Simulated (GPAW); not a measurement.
**How AlP absorbs and reflects light**

Wanted: where AlP starts to absorb, how strongly, and its refractive index. The cell comes from an older database entry, whose edges can differ from later determinations, mostly by under a per cent.

Method: DFT, PBE, plane-wave PAW (GPAW data sets), scalar-relativistic, RPA, optical limit, in GPAW 26.7.0.

The database entry behind the starting cell differs from later determinations by our own check (0.1 to 0.3 % short, probably kX units), so it need not match the best structure at ambient conditions.

## (1) The starting structure

Symmetry: F-43m, No. 216, cubic system. The conventional cell has a = 5.451 Å, b = 5.451 Å, c = 5.451 Å, α = 90.00°, β = 90.00°, γ = 90.00°. Nearest to P lie 4 Al at 2.36 Å. Nearest to Al lie 4 P at 2.36 Å. Farther neighbours are not listed.

Coordinates:

```cif
data_structure
_symmetry_space_group_name_H-M 'F-43m'
_symmetry_Int_Tables_number 216
_cell_length_a 5.4510
_cell_length_b 5.4510
_cell_length_c 5.4510
_cell_angle_alpha 90.000
_cell_angle_beta 90.000
_cell_angle_gamma 90.000
_cell_volume 161.97
loop_
_atom_site_label
_atom_site_type_symbol
_atom_site_symmetry_multiplicity
_atom_site_Wyckoff_symbol
_atom_site_fract_x
_atom_site_fract_y
_atom_site_fract_z
_atom_site_occupancy
P1 P 4 c 0.25000 0.25000 0.25000 1
Al1 Al 4 a 0.00000 0.00000 0.00000 1
```

## (2) Ground state

The self-consistent density comes first; it also tells whether there is a gap, which decides the occupations and the need for a Drude term.

This step: DFT, PBE, plane-wave PAW (GPAW data sets), scalar-relativistic, ground state (GPAW 26.7.0).

Input file gs.py:

```python
from ase import Atoms
from ase.dft.bandgap import bandgap
from gpaw import GPAW, PW, FermiDirac

atoms = Atoms(['P', 'Al'],
              cell=[[0.00000000, 2.72550000, 2.72550000],
                    [2.72550000, 0.00000000, 2.72550000],
                    [2.72550000, 2.72550000, 0.00000000]],
              scaled_positions=[[0.75000000, 0.75000000, 0.75000000],
                                [0.00000000, 0.00000000, 0.00000000]],
              pbc=[True, True, True])
atoms.calc = GPAW(mode=PW(450), xc='PBE', kpts={'size': (7, 7, 7), 'gamma': True},
                  occupations=FermiDirac(0.05), maxiter=150, txt='gs.txt')
print('energy (eV)', atoms.get_potential_energy())
print('Fermi level (eV)', atoms.calc.get_fermi_level())
print('valence electrons', atoms.calc.get_number_of_electrons())
print('gap (eV)', bandgap(atoms.calc, output=None)[0])
print('direct gap (eV)', bandgap(atoms.calc, direct=True, output=None)[0])
atoms.calc.write('gs.gpw')
```

Run with:

```sh
$ OMP_NUM_THREADS=1 python gs.py
```

Numbers of over 12 decimals in the logs are rounded to 6 here.

The program printed:

```text
__  _  _
 | _ |_)|_||  |
 |__||  | ||/\| - 26.7.0

Versions:
  Python: 3.12.14
  ASE:    3.29.0
  Numpy:  2.5.5
  Scipy:  1.18.1
  Libxc:  7.0.0

Input parameters:
  mode=PW(ecut=450.000000),
  kpts=MonkhorstPack(size=(7, 7, 7), gamma=True),
  maxiter=150,
  occupations=Occupations(name='fermi-dirac', width=0.05, fixmagmom=False),
  xc=XC(name='PBE')

Diagonalizing LCAO Hamiltonian
Converting LCAO to pw mode

                    P

       Al

Atoms  # Å, Bohr magnetons
|   | symbol |        x |        y |        z |    initial magnetic moments |
| 0 |      P | 4.088250 | 4.088250 | 4.088250 | ( 0.0000,  0.0000,  0.0000) |
| 1 |     Al | 0.000000 | 0.000000 | 0.000000 | ( 0.0000,  0.0000,  0.0000) |

Unit cell  # Å
| periodic |        x |        y |        z |  lengths |    angles |
|      yes | 0.000000 | 2.725500 | 2.725500 | 3.854439 | 60.000000 |
|      yes | 2.725500 | 0.000000 | 2.725500 | 3.854439 | 60.000000 |
|      yes | 2.725500 | 2.725500 | 0.000000 | 3.854439 | 60.000000 |

Number of symmetries: 24
Symmetry operations  # r_c * U_cc + t_c -> r_c
|    | kind |            matrix            |
|  0 |  E   |  1, 0, 0,  0, 1, 0,  0, 0, 1 |
|  1 |  σ   |  1, 0, 0,  0, 0, 1,  0, 1, 0 |
|  2 |  σ   |  1, 0,-1,  0, 1,-1,  0, 0,-1 |
|  3 |  C3  |  1, 0,-1,  0, 0,-1,  0, 1,-1 |
|  4 |  C3  |  1,-1, 0,  0,-1, 1,  0,-1, 0 |
|  5 |  σ   |  1,-1, 0,  0,-1, 0,  0,-1, 1 |
|  6 |  σ   |  0, 1, 0,  1, 0, 0,  0, 0, 1 |
|  7 |  C3  |  0, 1, 0,  0, 0, 1,  1, 0, 0 |
|  8 |  C2  |  0, 1,-1,  1, 0,-1,  0, 0,-1 |
|  9 |  S4  |  0, 1,-1,  0, 0,-1,  1, 0,-1 |
| 10 |  C3  |  0, 0, 1,  1, 0, 0,  0, 1, 0 |
| 11 |  σ   |  0, 0, 1,  0, 1, 0,  1, 0, 0 |
| 12 |  S4  |  0, 0,-1,  1, 0,-1,  0, 1,-1 |
| 13 |  C3  |  0, 0,-1,  0, 1,-1,  1, 0,-1 |
| 14 |  S4  |  0,-1, 1,  1,-1, 0,  0,-1, 0 |
| 15 |  C2  |  0,-1, 1,  0,-1, 0,  1,-1, 0 |
| 16 |  C3  |  0,-1, 0,  1,-1, 0,  0,-1, 1 |
| 17 |  S4  |  0,-1, 0,  0,-1, 1,  1,-1, 0 |
| 18 |  S4  | -1, 1, 0, -1, 0, 1, -1, 0, 0 |
| 19 |  C3  | -1, 1, 0, -1, 0, 0, -1, 0, 1 |
| 20 |  C3  | -1, 0, 1, -1, 1, 0, -1, 0, 0 |
| 21 |  S4  | -1, 0, 1, -1, 0, 0, -1, 1, 0 |
| 22 |  σ   | -1, 0, 0, -1, 1, 0, -1, 0, 1 |
| 23 |  C2  | -1, 0, 0, -1, 0, 1, -1, 1, 0 |

BZ-sampling:
  Number of BZ points: 343
  Number of IBZ points: 20

  Monkhorst-Pack size: [7, 7, 7]
  Monkhorst-Pack shift: [0, 0, 0]

K-points  # in reciprocal-cell coordinates
|     |                                coordinates |     weight |
|   0 | (  0.00000000,   0.00000000,   0.00000000) | 0.00291545 |
|   1 | (  0.14285714,   0.14285714,   0.00000000) | 0.01749271 |
|   2 | (  0.14285714,   0.14285714,   0.14285714) | 0.02332362 |
|   3 | (  0.28571429,   0.14285714,   0.14285714) | 0.03498542 |
|   4 | (  0.28571429,   0.28571429,   0.00000000) | 0.01749271 |
|   5 | (  0.28571429,   0.28571429,   0.14285714) | 0.06997085 |
|   6 | (  0.28571429,   0.28571429,   0.28571429) | 0.02332362 |
|   7 | (  0.42857143,  -0.28571429,  -0.28571429) | 0.03498542 |
|   8 | (  0.42857143,   0.28571429,  -0.42857143) | 0.13994169 |
|   9 | (  0.42857143,   0.28571429,  -0.28571429) | 0.06997085 |
| ... |                                            |            |
|  19 | (  0.42857143,   0.42857143,   0.42857143) | 0.02332362 |

Plane wave coefficients: 893
Cutoff: 450.000000 eV

Spin-components: 1 (collinear spins)
Bands:           8
Projectors:      10
Spin-degeneracy: 2
Datatype:        complex128

Parallelization:
  kpt:    1
  domain: 1
  band:   1

Density:
  Valence electrons: 8.0
  Components: 1
  Grid points: [20 20 20]
  Charge: 0.0  # |e|

Potential:
  Grid points: [20 20 20]

species:
  P:
    name:    Phosphorus
    id:
    Z:       15.0
    valence: 5
    core:    10
    charge:  0.0  # [|e|]
    compensation charges:
      type: gauss
      rc: 0.30  # [Å]
      lmax: 2
    cutoffs:
      filter: 1.69  # [Å]
      core: 1.81  # [Å]
    projectors
    | kind |    occ | energy [eV] | rcut [Å] |
    |   3s |  2.000 |     -13.968 |    0.953 |
    |   3p |  3.000 |      -5.506 |    0.953 |
    |    s |        |      13.244 |    0.953 |
    |    p |        |      21.705 |    0.953 |
    |    d |        |       0.000 |    0.953 |

    Using partial waves for P as LCAO basis

  Al:
    name:    Aluminium
    id:
    Z:       13.0
    valence: 3
    core:    10
    charge:  0.0  # [|e|]
    compensation charges:
      type: gauss
      rc: 0.34  # [Å]
      lmax: 2
    cutoffs:
      filter: 1.91  # [Å]
      core: 2.36  # [Å]
    projectors
    | kind |    occ | energy [eV] | rcut [Å] |
    |   3s |  2.000 |      -7.753 |    1.085 |
    |   3p |  1.000 |      -2.712 |    1.085 |
    |    s |        |      19.459 |    1.085 |
    |    p |        |      24.499 |    1.085 |
    |    d |        |       0.000 |    1.085 |

    Using partial waves for Al as LCAO basis

Reference energy: -15906.336924  # eV

eigensolver:
  PPCG
  Converge bands: occupied
  niter=2

density mixing:
  MSR1-Mixer
  Pratt-step length: 0.05
  Maximum mixing coefficient: 0.75
  Old densities: 10
  SVD Regularization: 0.005
  Good broyden scale: 1.0
  Trust region scale: 1.0
  Backstep threshold: 4.0
  History deletion threshold: 6.0
  Fourier metric: weight=20.0, sigma=0.015

occupation numbers:
  Fermi-Dirac:
    width: 0.0500  # eV

poisson solver:
  ecut: 3600.000000  # eV

xc functional:
  name: PBE with 2 nearest neighbor stencil

convergence criteria:
- Maximum [total energy] change in last 3 cyles: 0.0005 eV / valence electron
- Maximum integral of absolute [dens]ity change: 0.0001 electrons / valence electron
- Maximum integral of absolute [eigenst]ate change: 4e-08 eV^2 / valence electron
maximum number of iterations: 150

SCF iterations
|iter     |      energy | eigst |  dens |
|iter:   1||  -10.564622 | -0.22 |       |
|iter:   2||  -10.518916 | -2.24 | -0.78 |
|iter:   3||  -10.320952 | -1.62 | -0.81 |
|iter:   4||  -10.322552 | -3.02 | -1.48 |
|iter:   5||  -10.322895c| -4.23 | -2.05 |
|iter:   6||  -10.322941c| -5.63 | -2.76 |
|iter:   7||  -10.322942c| -7.10 | -3.65 |
|iter:   8||  -10.322942c| -8.34c| -4.21c|

Converged in 8 steps
SCF loop duration: 1.777 s (0.222 s/step)
Energy contributions relative to reference atoms: (reference = -15906.336924)

Energy contributions:
  Kinetic:          15.298438
  Coulomb:         -13.376993
  Zero:             -0.021849
  External:          0.000000
  Xc:              -12.222538
  Entropy:          -0.000000
  Spinorbit:         0.000000
  ----------------------------
  Free energy:     -10.322942
  Extrapolated:    -10.322942

dipole moment: (-6.402237, -6.402237, -6.402237)  # |e|*Ang

Fermi level: 5.133
Eigenvalues  # (at kpt = [0.000, 0.000, 0.000])
| band index |      eig [eV] | occ [0-2] |
|          0 |        -7.238 |     2.000 |
|          1 |         4.298 |     2.000 |
|          2 |         4.298 |     2.000 |
|          3 |         4.298 |     2.000 |
|          4 |         7.641 |     0.000 |
|          5 |         8.862 |     0.000 |
|          6 |         8.862 |     0.000 |
|          7 |         8.862 |     0.000 |

Gap: 1.696 eV
Transition (v -> c):
  (s=0, k=0, n=3, [0.00, 0.00, 0.00]) -> (s=0, k=16, n=4, [0.43, 0.43, 0.00])
Direct/indirect transitions are different
Direct gap: 3.343 eV
Transition at: (s=0, k=0, n=3, [0.00, 0.00, 0.00])

--- standard output ---
energy (eV) -10.322942
Fermi level (eV) 5.133097
valence electrons 8.0
gap (eV) 1.696201
direct gap (eV) 3.343292
```

Elapsed: 2.8 s, on 1 thread of Arm Neoverse V2, shared host; peak memory 0.13 GiB.

Read-outs, printed or worked out from the files:

```
energy                 : -10.32 eV
Fermi energy           : 5.133 eV
gap on the k-mesh      : 1.696 eV
direct gap on the mesh : 3.343 eV
electrons              : 8
```

There is a gap, 1.70 eV on this mesh (points off the mesh can give less), so no carriers' term is needed.

## (3) Bands for the response

At the fixed density, many empty bands are solved on the mesh of the response, since the spectrum sums over them.

This step: DFT, PBE, plane-wave PAW (GPAW data sets), scalar-relativistic, bands at fixed density (GPAW 26.7.0).

Input file nscf.py:

```python
from ase.dft.bandgap import bandgap
from gpaw import GPAW, FermiDirac

calc = GPAW('gs.gpw').fixed_density(kpts={'size': (16, 16, 16), 'gamma': True}, nbands=32, convergence={'bands': 26},
                                    occupations=FermiDirac(0.001), txt='nscf.txt')
print('gap (eV)', bandgap(calc, output=None)[0])
print('direct gap (eV)', bandgap(calc, direct=True, output=None)[0])
print('top band over the Fermi level (eV)', min(calc.get_eigenvalues(kpt=k)[25] for k in range(len(calc.get_ibz_k_points()))) - calc.get_fermi_level())
calc.write('full.gpw', mode='all')
```

Run with:

```sh
$ OMP_NUM_THREADS=1 python nscf.py
```

The program printed:

```text
Diagonalizing LCAO Hamiltonian
Converting LCAO to pw mode
convergence criteria:
- Maximum integral of absolute [eigenst]ate change: 4e-08 eV^2 / valence electron
maximum number of iterations: 150

SCF iterations
|iter     |      energy | eigst |  dens |
|iter:   1||             | +3.43 |       |
|iter:   2||             | +1.68 |       |
|iter:   3||             | -0.47 |       |
|iter:   4||             | -1.90 |       |
|iter:   5||             | -3.46 |       |
|iter:   6||             | -4.74 |       |
|iter:   7||             | -6.23 |       |
|iter:   8||             | -7.21 |       |
|iter:   9||             | -7.77c|       |
SCF steps: 9
  __  _  _
 | _ |_)|_||  |
 |__||  | ||/\| - 26.7.0

Versions:
  Python: 3.12.14
  ASE:    3.29.0
  Numpy:  2.5.5
  Scipy:  1.18.1
  Libxc:  7.0.0

Input parameters:
  mode=PW(ecut=450.000000),
  convergence={'bands': 26},
  gpts=array([20, 20, 20]),
  kpts=MonkhorstPack(size=(16, 16, 16), gamma=True),
  maxiter=150,
  nbands=32,
  occupations=Occupations(name='fermi-dirac', width=0.001, fixmagmom=False),
  parallel={},
  xc=XC(name='PBE')

--- standard output ---
gap (eV) 1.566568
direct gap (eV) 3.343292
top band over the Fermi level (eV) 28.354092
```

The job ended after 48 s (1 thread; peak memory 0.22 GiB).

This step gave:

```
gap on the k-mesh : 1.567 eV
```

(Part 1 of 2 ends here.)

[Machine, clock and banner lines and Python warnings are left out of the logs.]

[Logs are printed without paths, hosts, clocks, repeated set-up lines and the standing remarks that a program may print on its own settings, such as how far it seeks lower states.]

[Hosts, paths, dates, database ids (printed as entryN), source tags and the programs' standing remarks are cut or masked in the printed files.]
